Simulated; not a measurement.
# Monolayer GaGeTe: surface electronic structure, part 2 of 2

Wanted: the bands by layer, the work function or ionisation potential, and valence spectra of monolayer GaGeTe.

DFT, r2SCAN, plane-wave PAW, default files, scalar-relativistic (the session's first sound run).

So far, gap on the k-mesh (eV): step 2 (the crystal that the slab is cut from) 0.597.

## 4. Layer-resolved bands, DOS and potential (continued)

Maxima picked by a test of local sharpness, so broad peaks and shoulders can be missing; peaks within 0.45 eV of a curve's cut are left out. Valence peaks, by row:

```csv
photon energy (eV),binding energy (eV),height (% of the maximum within 13 eV),main shell,its share (%)
21.2,6.204,21.97,Te 5p,75.17
21.2,4.654,14.86,Te 5p,73.16
21.2,2.904,79.64,Te 5p,71.76
21.2,2.104,100,Te 5p,78.13
21.2,1.204,76.99,Te 5p,71.83
150,24.5,597.3,Ge 3d,99.06
150,15.15,946.9,Ga 3d,99.05
150,6.304,18.45,Ga 3d,35.3
150,2.954,18.12,Te 5p,25.09
150,2.104,18.43,Te 5p,34.03
1487,24.5,325.5,Ge 3d,99.22
1487,15.15,378.6,Ga 3d,97.75
1487,11.15,71.43,Te 5s,55.31
1487,7.754,29.37,Ge 4s,38.32
1487,6.254,50.22,Ga 4s,32.29
1487,2.954,86.4,Te 5p,57.07
1487,2.104,100,Te 5p,68
1487,1.204,75.39,Te 5p,63.84
5415,24.5,39.87,Ge 3d,98.26
5415,15.15,49.29,Ga 3d,86.46
5415,11.1,90.59,Te 5s,75.41
5415,7.754,32.19,Ge 4s,49.79
5415,6.254,58.05,Ga 4s,38.72
5415,5.254,39.7,Ga 4s,32.65
5415,2.954,85.51,Te 5p,65.43
5415,2.104,100,Te 5p,77.15
5415,1.204,71.56,Te 5p,76.32
5950,24.5,34.21,Ge 3d,98.03
5950,15.15,43.23,Ga 3d,84.09
5950,11.1,94.86,Te 5s,76.2
5950,7.754,33.1,Ge 4s,50.21
5950,6.254,59.38,Ga 4s,39.18
5950,5.254,40.67,Ga 4s,32.98
5950,2.954,85.69,Te 5p,65.45
5950,2.104,100,Te 5p,77.34
5950,1.204,71.28,Te 5p,76.8
```

The planar mean, electrostatic potential oscillates, so the rows of the table below give means over windows of 2.45 Å about each position, cut where the curve ends. Its maxima inside the range that stand out by 2 % of the span (Å: eV): 7.5: 0.818, 9.9: 2.71, 13.3: 2.71, 15.7: 0.818. Its minima: 7.0: -1.29, 8.2: -5.83, 11.6: -8.79, 14.9: -5.83, 16.2: -1.29.

From the valence-band maximum. Table of planar mean, electrostatic potential by z; means over each step:

z (Å), planar mean, electrostatic potential (eV) and a bar from the least value:
```
     1.23       5.15 ##############################
     3.68       5.14 ##############################
     6.12       2.83 ######################
     8.58      -2.12 ######
    11.03      -3.77 
    13.47      -0.73 ##########
    15.93      -0.72 ##########
    18.38       5.03 ##############################
    20.83       5.15 ##############################
```

Shapes are the site's partial DOS without matrix elements, which overweights lines from ligand s bands. The intensity by emission energy less the core level's binding energy, zero at the valence-band maximum; read off at these points; 7 of 10 lines; values in % of the unpolarised maximum:

```csv
emission energy less the core level's binding energy (eV),Ga K-beta valence,"Ga K-beta valence, E along x","Ga K-beta valence, E along y","Ga K-beta valence, E along z",Ga L3-N1,Ge K-beta valence,"Ge K-beta valence, E along x"
-26.0,0.674,0.621,0.621,0.780,0.346,0.616,0.633
-25.0,0.775,0.710,0.710,0.905,0.414,0.719,0.744
-24.0,0.866,0.796,0.796,1.01,0.462,0.778,0.803
-23.0,0.953,0.886,0.886,1.09,0.495,0.802,0.820
-22.0,1.07,1.01,1.01,1.20,0.556,0.851,0.863
-21.0,1.24,1.17,1.17,1.38,0.646,0.938,0.946
-20.0,1.47,1.40,1.40,1.61,0.771,1.06,1.07
-19.0,1.79,1.71,1.71,1.94,0.944,1.23,1.24
-18.0,2.24,2.16,2.16,2.41,1.19,1.47,1.47
-17.0,2.94,2.87,2.87,3.10,1.58,1.82,1.80
-16.0,4.08,4.02,4.02,4.19,2.24,2.34,2.29
-15.0,5.81,5.76,5.76,5.92,3.43,2.98,2.93
-14.0,8.84,8.79,8.79,8.96,6.04,3.74,3.78
-13.0,15.5,15.6,15.6,15.3,14.2,5.19,5.35
-12.0,26.7,27.4,27.4,25.4,27.4,7.78,8.32
-11.2,32.8,33.1,33.1,32.4,25.8,10.7,12.1
-11.0,32.8,32.5,32.5,33.4,23.9,11.6,13.2
-10.0,25.4,21.9,21.9,32.5,16.9,15.5,18.5
-9.0,18.6,14.1,14.1,27.6,19.4,18.2,20.9
-8.0,17.8,12.3,12.3,28.9,35.4,22.6,23.4
-7.0,22.8,15.1,15.1,38.3,65.1,28.5,25.3
-6.0,27.8,21.1,21.1,41.2,97.1,32.7,28.8
-5.0,33.7,30.3,30.3,40.3,63.2,37.5,35.6
-4.0,58.0,57.2,57.2,59.5,27.8,54.8,54.2
-3.0,94.2,94.5,94.5,93.5,24.7,83.8,83.4
-2.6,99.6,101,101,97.3,22.2,91.0,90.3
-2.5,99.9,101,101,97.1,21.5,92.5,91.7
-2.4,99.9,102,102,96.4,20.9,94.0,93.0
-2.0,95.2,97.6,97.6,90.5,17.3,98.8,97.4
-1.0,64.2,61.6,61.6,69.5,13.0,88.6,84.7
0.0,33.1,28.3,28.3,42.6,9.03,53.6,49.4
1.0,15.9,14.0,14.0,19.7,2.99,24.8,22.9
```

Sums over each group's atoms; left-over states aren't shared out by site. Site centres, by row:

```csv
group,element,shell,occupied states,centre of occupied part (eV),centre up to the window's top (eV)
layer 1,Te,5s,1.67,-10.44,-9.107
layer 1,Te,5p,4.163,-2.777,-1.449
layer 1,Te,4d,0.002392,-6.175,-1.797
layer 2,Ga,4s,1.193,-6.776,-3.44
layer 2,Ga,4p,1.9,-4.739,-0.8447
layer 2,Ga,3d,9.991,-15.11,-15.1
layer 3,Ge,4s,1.285,-8.384,-5.57
layer 3,Ge,4p,2.711,-3.358,-1.301
layer 3,Ge,3d,9.996,-24.52,-24.51
middle,Ge,4s,1.285,-8.384,-5.57
middle,Ge,4p,2.711,-3.358,-1.301
middle,Ge,3d,9.996,-24.52,-24.51
other layers,Ga,4s,1.193,-6.776,-3.44
other layers,Ga,4p,1.9,-4.739,-0.8447
other layers,Ga,3d,9.991,-15.11,-15.1
other layers,Te,5s,1.67,-10.44,-9.107
other layers,Te,5p,4.163,-2.777,-1.449
other layers,Te,4d,0.002392,-6.175,-1.797
```

Shapes are the site's partial DOS without matrix elements, which overweights lines from ligand s bands. Emission peaks, by row:

```csv
line,energy (eV),height (%)
Ga K-beta valence,-11.1,32.94
Ga K-beta valence,-2.454,100
"Ga K-beta valence, E along x",-11.2,33.08
"Ga K-beta valence, E along x",-2.404,101.6
"Ga K-beta valence, E along y",-11.2,33.08
"Ga K-beta valence, E along y",-2.404,101.6
"Ga K-beta valence, E along z",-10.6,34.09
"Ga K-beta valence, E along z",-6.354,42.05
"Ga K-beta valence, E along z",-2.604,97.35
Ga L3-N1,-11.7,28.4
Ga L3-N1,-6.204,100
Ga L3-N1,-3.154,24.95
Ge K-beta valence,-1.754,100
"Ge K-beta valence, E along x",-1.804,98.25
"Ge K-beta valence, E along y",-1.804,98.25
"Ge K-beta valence, E along z",-1.604,103.9
Ge L3-N1,-9.804,100
Ge L3-N1,-7.804,78.13
Ge L3-N1,-3.104,30.99
```

The broadened DOS, unweighted empty DOS by E, zero at the valence-band maximum; read off at these points:

```csv
E (eV),"broadened DOS, unweighted empty DOS (states/eV/cell)"
-0.93,0
-0.73,0
-0.43,0
-0.23,0
-0.03,0
0.27,0
0.47,1.7e-4
0.67,0.00263
0.97,0.0421
1.17,0.141
1.37,0.389
1.67,1.15
1.87,1.81
2.07,2.77
2.37,3.97
2.57,4.33
2.77,3.88
3.07,2.51
3.27,2.54
3.47,3.25
3.77,4.65
3.97,5.39
```

The spectra weight each projected shell by its atomic cross section (Dirac–Hartree–Slater) and angular factor, for linear light with the analyser at 0° from the polarisation. Broadening, on top of any smearing of the DOS itself: a Gaussian of 0.2 eV and a Lorentzian of 0.2 eV plus 0.08 times the binding energy (full widths), Fermi edge at 300 K. Each atom is damped by exp[−depth/(λ cos θ)], θ = 0° from the normal, λ from the universal curve. Curves are cut 10 eV under the photon energy, above any shell that the free atom's threshold puts out of reach, or at the lower edge of the window: 11.2 eV at 21.2 eV, 26.6 eV at 150 eV, 26.6 eV at 1486.7 eV, 26.6 eV at 5414.7 eV and 26.6 eV at 5950 eV. Dipole terms alone, which is rough above 3 keV; no background, satellites or final-state effects.

How the area divides among the shells (%):

```csv
shell,21.2 eV,150 eV,1486.7 eV,5414.7 eV,5950 eV
Te 5s,0.2,0.7,4.9,22.8,24.5
Te 5p,70.3,0.5,8.3,25.4,25.9
Ga 4s,0.1,0.4,2.4,8.9,9.4
Ga 4p,7.2,0.2,1.2,1.6,1.6
Ga 3d,0.0,51.4,34.3,10.6,9.2
Ge 4s,0.0,0.5,3.3,12.6,13.3
Ge 4p,22.2,0.3,2.9,4.2,4.1
Ge 3d,0.0,46.0,42.5,13.8,12.0
```

Regions along c: top from 13.2 to 19.7 Å, middle from 10.0 to 13.2 Å.

States with weight above 0.08 nearest the zero at K of the zone, within the window kept, -7.3 to 4.9 eV (levels that the program groups as degenerate share a row):

```csv
E (eV),"weight, total","weight, top","weight, middle"
-6.32,2.00,0.83,0.34
-3.89,2.00,0.98,0.05
-3.68,1.00,0.07,0.86
-2.10,2.00,0.53,0.94
-2.02,1.00,0.48,0.03
-1.70,1.00,0.45,0.11
2.46,2.00,0.76,0.48
3.71,1.00,0.24,0.51
4.14,2.00,0.84,0.32
```

States with weight above 0.08 nearest the zero at Γ of the zone, within the window kept, -7.3 to 4.9 eV (levels that the program groups as degenerate share a row):

```csv
E (eV),"weight, total","weight, top","weight, middle"
-2.54,1.00,0.35,0.29
-0.73,2.00,0.82,0.36
-0.64,2.00,0.99,0.02
-0.09,2.00,0.23,1.54
0.00,1.00,0.38,0.25
1.29,1.00,0.06,0.88
1.99,1.00,0.46,0.08
2.59,1.00,0.46,0.09
3.47,2.00,0.51,0.98
4.47,2.00,0.95,0.11
```

States with weight above 0.08 nearest the zero at M of the zone, within the window kept, -7.3 to 4.9 eV (levels that the program groups as degenerate share a row):

```csv
E (eV),"weight, total","weight, top","weight, middle"
-2.93,1.00,0.25,0.50
-2.29,1.00,0.33,0.34
-2.23,1.00,0.46,0.08
-2.03,1.00,0.50,0.01
-1.46,1.00,0.19,0.63
-1.12,1.00,0.38,0.23
1.66,1.00,0.38,0.24
2.00,1.00,0.33,0.34
2.10,1.00,0.13,0.73
2.62,1.00,0.47,0.06
```

The largest force component on a free atom is 0.040 eV/Å, a little over the usual target of 0.03 eV/Å.

## 5. With spin–orbit coupling

This step: DFT, r2SCAN, plane-wave PAW, default files, with spin-orbit coupling.

Spin–orbit coupling splits and shifts levels of heavy atoms, so the bands are solved again with spinors.

input.yaml reads:

```yaml
crystal:
  lattice:
    - [4.0529031654, -3.0e-10, 0.0]
    - [-2.0264515824, 3.5099171004, 0.0]
    - [0.0, 0.0, 23.1850484881]
  atoms:
    - { symbol: Te, position: [0.6666666667, 0.3333333333, 0.6759146093] }
    - { symbol: Ga, position: [0.3333333333, 0.6666666667, 0.6217254049] }
    - { symbol: Ge, position: [0.3333333333, 0.6666666667, 0.5171367503] }
    - { symbol: Ge, position: [0.0, 0.0, 0.4828632497] }
    - { symbol: Ga, position: [0.0, 0.0, 0.3782745951] }
    - { symbol: Te, position: [0.6666666667, 0.3333333333, 0.3240853907] }
kpoints:
  mp_grid: { grid: [6, 6, 1] }
  band_path:
    path:
      - [0.3333333333333, 0.3333333333333, 0.0]
      - [0.0, 0.0, 0.0]
      - [0.5, 0.0, 0.0]
      - [0.3333333333333, 0.3333333333333, 0.0]
    npoints: 20
scf:
  occupations: { method: fermi_dirac, width: 0.02 }
  n_extra_bands: 20
hamiltonian:
  xc: r2scan
  pseudopotentials: { kind: paw_fr }
output:
  forces: true
  write_potential: true
  volumetric_format: []
  fatbands: true
magnetization:
  noncollinear: true
  spin_orbit: true
```

Run with:

```
> dft run input.yaml --threads 4 --pin off --max-ram 12288MiB --backend cpu --events-out ev --progress --plain --runs-dir out
```

Run time: 3.6 min. Hardware: 4 threads of Intel Xeon Platinum 8375C at 2.90GHz (Ice Lake), shared host; peak memory 4.5 GiB.

This step gave:

```
free energy                                                         : -30144.4869 eV
Fermi energy                                                        : 1.666 eV
gap on the k-mesh                                                   : 1.166 eV
gap on the path                                                     : 1.163 eV
least direct gap on the path                                        : 1.166 eV
valence top on path                                                 : 0.0031 eV
ionisation potential, upper face                                    : 5.064 eV
upper vacuum level less the lowest empty level (Kohn–Sham affinity) : 3.899 eV
ionisation potential, lower face                                    : 5.064 eV
```

The electronic bands at the labelled points (eV, zero at the valence-band maximum; v1 is the highest filled band, c1 the lowest empty one):

```csv
point,v4,v3,v2,v1,c1,c2,c3,c4
K,-2.13,-2.13,-1.80,-1.80,2.27,2.27,2.40,2.40
halfway,-1.63,-1.63,-0.55,-0.55,2.52,2.52,3.19,3.19
Γ,-0.07,-0.07,0.00,0.00,1.17,1.17,1.87,1.87
halfway,-1.02,-1.02,-0.54,-0.54,1.99,1.99,2.23,2.23
M,-1.64,-1.64,-1.18,-1.18,1.53,1.53,1.88,1.88
halfway,-1.81,-1.81,-1.41,-1.41,2.02,2.02,2.48,2.48
K,-2.13,-2.13,-1.80,-1.80,2.27,2.27,2.40,2.40
```

Side by side:

```csv
quantity,this run,base run,difference
"ionisation potential, upper face (eV)",5.0643,5.1494,-0.0851
upper vacuum level less the lowest empty level (Kohn–Sham affinity) (eV),3.8986,3.9059,-0.00730
gap on the path (eV),1.1626,1.2435,-0.0809
gap on the k-mesh (eV),1.1657,1.2905,-0.125
```

One result that differs is the gap on the k-mesh, 1.17 eV against 1.29 eV.

## 6. Density and potential on the grid

This step: DFT, r2SCAN, plane-wave PAW, default files, scalar-relativistic.

The density, the localisation function and the potential are written on the grid, to look at the bonding.

input.yaml, as its differences from that of step 5:

```diff
@@ -14,22 +14,13 @@
   mp_grid: { grid: [6, 6, 1] }
-  band_path:
-    path:
-      - [0.3333333333333, 0.3333333333333, 0.0]
-      - [0.0, 0.0, 0.0]
-      - [0.5, 0.0, 0.0]
-      - [0.3333333333333, 0.3333333333333, 0.0]
-    npoints: 20
 scf:
   occupations: { method: fermi_dirac, width: 0.02 }
-  n_extra_bands: 20
+  n_extra_bands: 8
 hamiltonian:
   xc: r2scan
-  pseudopotentials: { kind: paw_fr }
+  pseudopotentials: { kind: paw }
 output:
   forces: true
+  write_density: true
   write_potential: true
-  volumetric_format: []
-  fatbands: true
-magnetization:
-  noncollinear: true
-  spin_orbit: true
+  elf: true
+  volumetric_format: npy
```

It took 6.5 s on 4 threads; peak memory 1.5 GiB; 23 s of CPU time.

Numbers from this step:

```yaml
free_energy: -30177.6979 eV
fermi_energy: 1.600 eV
gap_on_the_k_mesh: 1.291 eV
ionisation_potential_upper_face: 5.196 eV
upper_vacuum_level_less_the_lowest_empty_level_kohn_sham_affinity: 3.906 eV
ionisation_potential_lower_face: 5.196 eV
```

Electrostatic potential energy in the ca plane at fractional y = 0.000, with atoms of Ge and Ga within 0.2 Å of it. With pseudopotentials it is smooth inside the atoms' cores, unlike the true potential.

Ten even steps from '0' (-22 eV) to '9' (6 eV), each cell a mean:
```
98500003630000589999999999999999999999999999
98730026761003789999999999999999999999999999
88875568886557899999888889999999999999999999
87788889998888889998887778999999999999999999
76678999999887788988777667899999999999999999
76678999999887788988777667899999999999999999
77788899999888889988777777899999999999999999
88877788988777889998888888999999999999999999
98753247874225789999999999999999999999999999
98610004740001689999999999999999999999999999
98400003620000489999999999999999999999999999
```
Columns run along c (16.0 Å, from fractional 0.30 to 0.99 of the cell; values clipped at the 3rd and 97th percentile), rows up along a (4.1 Å). Atoms in or near the plane, at fractional coordinates: Ge at (0.48, 0.00), Ga at (0.38, 0.00).

Valence density in the ca plane at fractional y = 0.000, with atoms of Ge and Ga within 0.2 Å of it. It is the smooth field of the valence electrons, not physical close to the nuclei.

Values in e/Å³, 6 rows by 16 columns, each cell a mean:
```
 0  0  0  0  0  0  3  5  1  8  0  0  0  0  0  0
 0  0  0  0  0  0  0  0  0  0  0  0  0  0  0  0
 0  0  0  0  0  0  0  0  0  0  0  0  0  0  0  0
 0  0  0  0  0  0  0  0  0  0  0  0  0  0  0  0
 0  0  0  0  0  0  0  0  0  1  0  0  0  0  0  0
 0  0  0  0  0  0  6 10  1 16  1  0  0  0  0  0
```
Columns run along c (16.0 Å, from fractional 0.09 to 0.78 of the cell), rows up along a (4.1 Å). Atoms in or near the plane, at fractional coordinates: Ge at (0.48, 0.00), Ga at (0.38, 0.00).

ELF in the ca plane at fractional y = 0.000, with atoms of Ge and Ga within 0.2 Å of it. It is the smooth field of the valence electrons, not physical close to the nuclei.

Ten even steps from '0' (0.00) to '9' (0.72), each cell a mean:
```
00000000000000000001232001498300255200000000
00000000000000000012343223588533565200011222
00000000000000001345676433466667885211124566
00000000000000125788888753223468875322346888
00000000000000247999888752000256665444457999
00000000000000257999878752000246655544457999
00000000000000136899888752111367865433357999
00000000000000013567787643444568985321235777
00000000000000000123564333587555675200112343
00000000000000000001233112498411355200000110
00000000000000000000222021497300145200000000
```
Columns run along c (16.0 Å, from fractional 0.01 to 0.70 of the cell), rows up along a (4.1 Å). Atoms in or near the plane, at fractional coordinates: Ge at (0.48, 0.00), Ga at (0.38, 0.00).

## 7. Spin texture

This step: DFT, r2SCAN, plane-wave PAW, default files, with spin-orbit coupling.

Spinor states on a small grid round the zone centre. With an inversion centre and no moments every level is a pair of opposite spins, so no net spin is expected.

input.yaml, as its differences from that of step 6:

```diff
@@ -14,13 +14,27 @@
   mp_grid: { grid: [6, 6, 1] }
+  band_path:
+    path:
+      - [-0.2580158, -0.0944403, 0.0]
+      - [-0.1935119, -0.1266923, 0.0]
+      - [-0.1290079, -0.1589443, 0.0]
+      - [-0.064504, -0.1911963, 0.0]
+      - [0.0, -0.2234483, 0.0]
+      - [0.064504, -0.2557002, 0.0]
+      # [... 73 more points ...]
+      - [0.1935119, 0.1266923, 0.0]
+      - [0.2580158, 0.0944403, 0.0]
+    npoints: 1
 scf:
   occupations: { method: fermi_dirac, width: 0.02 }
-  n_extra_bands: 8
+  n_extra_bands: 20
 hamiltonian:
   xc: r2scan
-  pseudopotentials: { kind: paw }
+  pseudopotentials: { kind: paw_fr }
 output:
   forces: true
-  write_density: true
   write_potential: true
-  elf: true
-  volumetric_format: npy
+  volumetric_format: []
+  fatbands: true
+magnetization:
+  noncollinear: true
+  spin_orbit: true
```

The job ended after 3.8 min (4 threads; peak memory 5.1 GiB).

This step gave:

| Property | Result |
| --- | --- |
| free energy | -30144.4869 eV |
| Fermi energy | 1.666 eV |
| gap on the k-mesh | 1.166 eV |
| ionisation potential, upper face | 5.064 eV |
| upper vacuum level less the lowest empty level (Kohn–Sham affinity) | 3.899 eV |
| ionisation potential, lower face | 5.064 eV |

The spin that the program lists for each member of a degenerate pair is arbitrary, and the pair's sum vanishes, so no texture is drawn.

## 8. Results

| Property | Result |
| --- | --- |
| ionisation potential | 5.15 eV |
| electron affinity (Kohn–Sham) | 3.91 eV |

In words: The valence top of monolayer GaGeTe lies 5.15 eV below the vacuum and the lowest empty level 3.91 eV without spin–orbit coupling (5.06 and 3.90 eV with it). The gap on the path is indirect, from a point between K and Γ to Γ; with spin–orbit coupling it is nearly direct (the least direct gap, at Γ, is within 0.03 eV), 1.16 eV. The scalar-relativistic gap is 0.65 eV wider than in the crystal as given, the usual direction, since the bands that disperse along the stacking narrow in few sheets; relaxation of the sheet may add to it. At 21.2 eV the valence spectrum has its highest listed peaks within 10.8 eV at 1.2 eV (Te 5p), 2.1 eV (Te 5p) and 2.9 eV (Te 5p). At 1486.7 eV the valence spectrum has its highest listed peaks within 13 eV at 1.2 eV (Te 5p), 2.1 eV (Te 5p), 3.0 eV (Te 5p), 6.3 eV (mixed, Ga 4s leading) and 11.2 eV (Te 5s), and the deeper Ga 3d line at 15.2 eV is higher still (without the spin–orbit splitting that a measurement shows). The shell named is the one with most of the intensity, cross sections included, not always the one with most states there. In the main run, from 1486.7 eV towards hard X-rays the Te 5s share grows by 20 points, as its cross section falls more slowly with photon energy than those of the shells it gains on. With spin-orbit coupling on, the ionisation potential moves from 5.15 to 5.06 eV. The structure comes from a computed Materials Project entry, not from a measurement. Where the k-mesh misses a band edge that the path finds, ionisation potential and affinity are moved to the path's edges (step: bands). Semilocal functionals put filled localised shells such as Ga 3d too near the top of the filled states. The affinity uses the Kohn–Sham gap, which is too small, so the true affinity is lower and the true ionisation potential usually higher.

[Logs are printed without paths, hosts, clocks, repeated set-up lines and the standing remarks that a program may print on its own settings, such as how far it seeks lower states.]

[Hosts, paths, dates, database ids (printed as entryN), source tags and the programs' standing remarks are cut or masked in the printed files.]

[Maps of the electrostatic potential energy from the program leave out the sawtooth potential of an applied field or a dipole correction, so their vacuum need not be flat; work functions include it.]
